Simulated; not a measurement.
# MgF2 (Sellaite, P4_2/mnm): ε0 along the axis against strain, fitted and tested on a withheld row

System: MgF2 (Sellaite, P4_2/mnm), 4 F and 2 Mg in the cell. From the study “MgF2 (Sellaite, P4_2/mnm): modes against biaxial strain in the (001) plane, that of a and b”.

Method: DFT PBEsol, scalar-relativistic, plane waves, PAW; PAW set soft_1. Settings shared by all rows: cutoff 420 eV. The PAW files were made for PBE; the program adapts parts of them to the functional of the run, but their partial waves stay those of PBE, an approximation that was not tested in this session. Only the zone centre was solved, so an instability at another wavevector cannot show here.

Stress is positive in compression; energies are extrapolated to zero smearing, and E0 is that at rest; the axis is the normal of the plane; the edges not held and the atoms are relaxed in each cell.

Computed values, one withheld:

| strain (%) | ε0 along the axis |
| --- | --- |
| -4 | 5.0245 |
| -3 | 4.9665 |
| -2 | 4.9207 |
| -1 | 4.8819 |
| 0 | ? |
| 1 | 4.8150 |
| 2 | 4.7804 |
| 3 | 4.7414 |
| 4 | 4.6949 |

Q: What ε0 along the axis should the row at strain = 0 % hold? Fit a suitable law to the other rows.

**Law.** No simple law fixes how ε0 follows the strain; it is smooth while the state stays the same, so a cubic is fitted. In symbols, ε0 = c0 + c1 x + c2 x² + c3 x³, x in %.

**Fit.** Least squares on 8 rows gives c0 = 4.84755, c1 = -0.032934, c2 = 7.4826e-4 and c3 = -5.1574e-4.

| strain (%) | computed | fit | computed − fit |
| --- | --- | --- | --- |
| -4 | 5.0245 | 5.02427 | 0.00023 |
| -3 | 4.9665 | 4.96701 | -0.00051 |
| -2 | 4.9207 | 4.92054 | 0.00016 |
| -1 | 4.8819 | 4.88175 | 0.00015 |
| 1 | 4.8150 | 4.81485 | 0.00015 |
| 2 | 4.7804 | 4.78055 | -0.00015 |
| 3 | 4.7414 | 4.74156 | -0.00016 |
| 4 | 4.6949 | 4.69478 | 0.00012 |

At zero strain ε0 changes by -0.679 % for each percent of strain.

**Prediction.** At strain = 0 % the law predicts 4.84755. The computed value is 4.8479, 0.00035 above the prediction (under 0.1 % of it). The row lies between fitted rows, so this is an interpolation. The miss is 1.5 times the rms residual of the fit, 0.00024.

Measured cost of this study's runs, whether or not they are used above (PBEsol, MgF2, 6 atoms, cutoff 420 eV), all on 4 threads of Arm Neoverse V2, shared host:

| run | k-mesh | runs | wall time |
| --- | --- | --- | --- |
| cell relaxation | 6×6×8 | 1 | 7 s |
| cell relaxation | 8×8×8 | 9 | 3.8 to 12 s each |
| DFPT phonons | 8×8×8 | 9 | 76 to 93 s each |

[Hosts, paths, dates, database ids (printed as entryN), source tags and the programs' standing remarks are cut or masked in the printed files.]
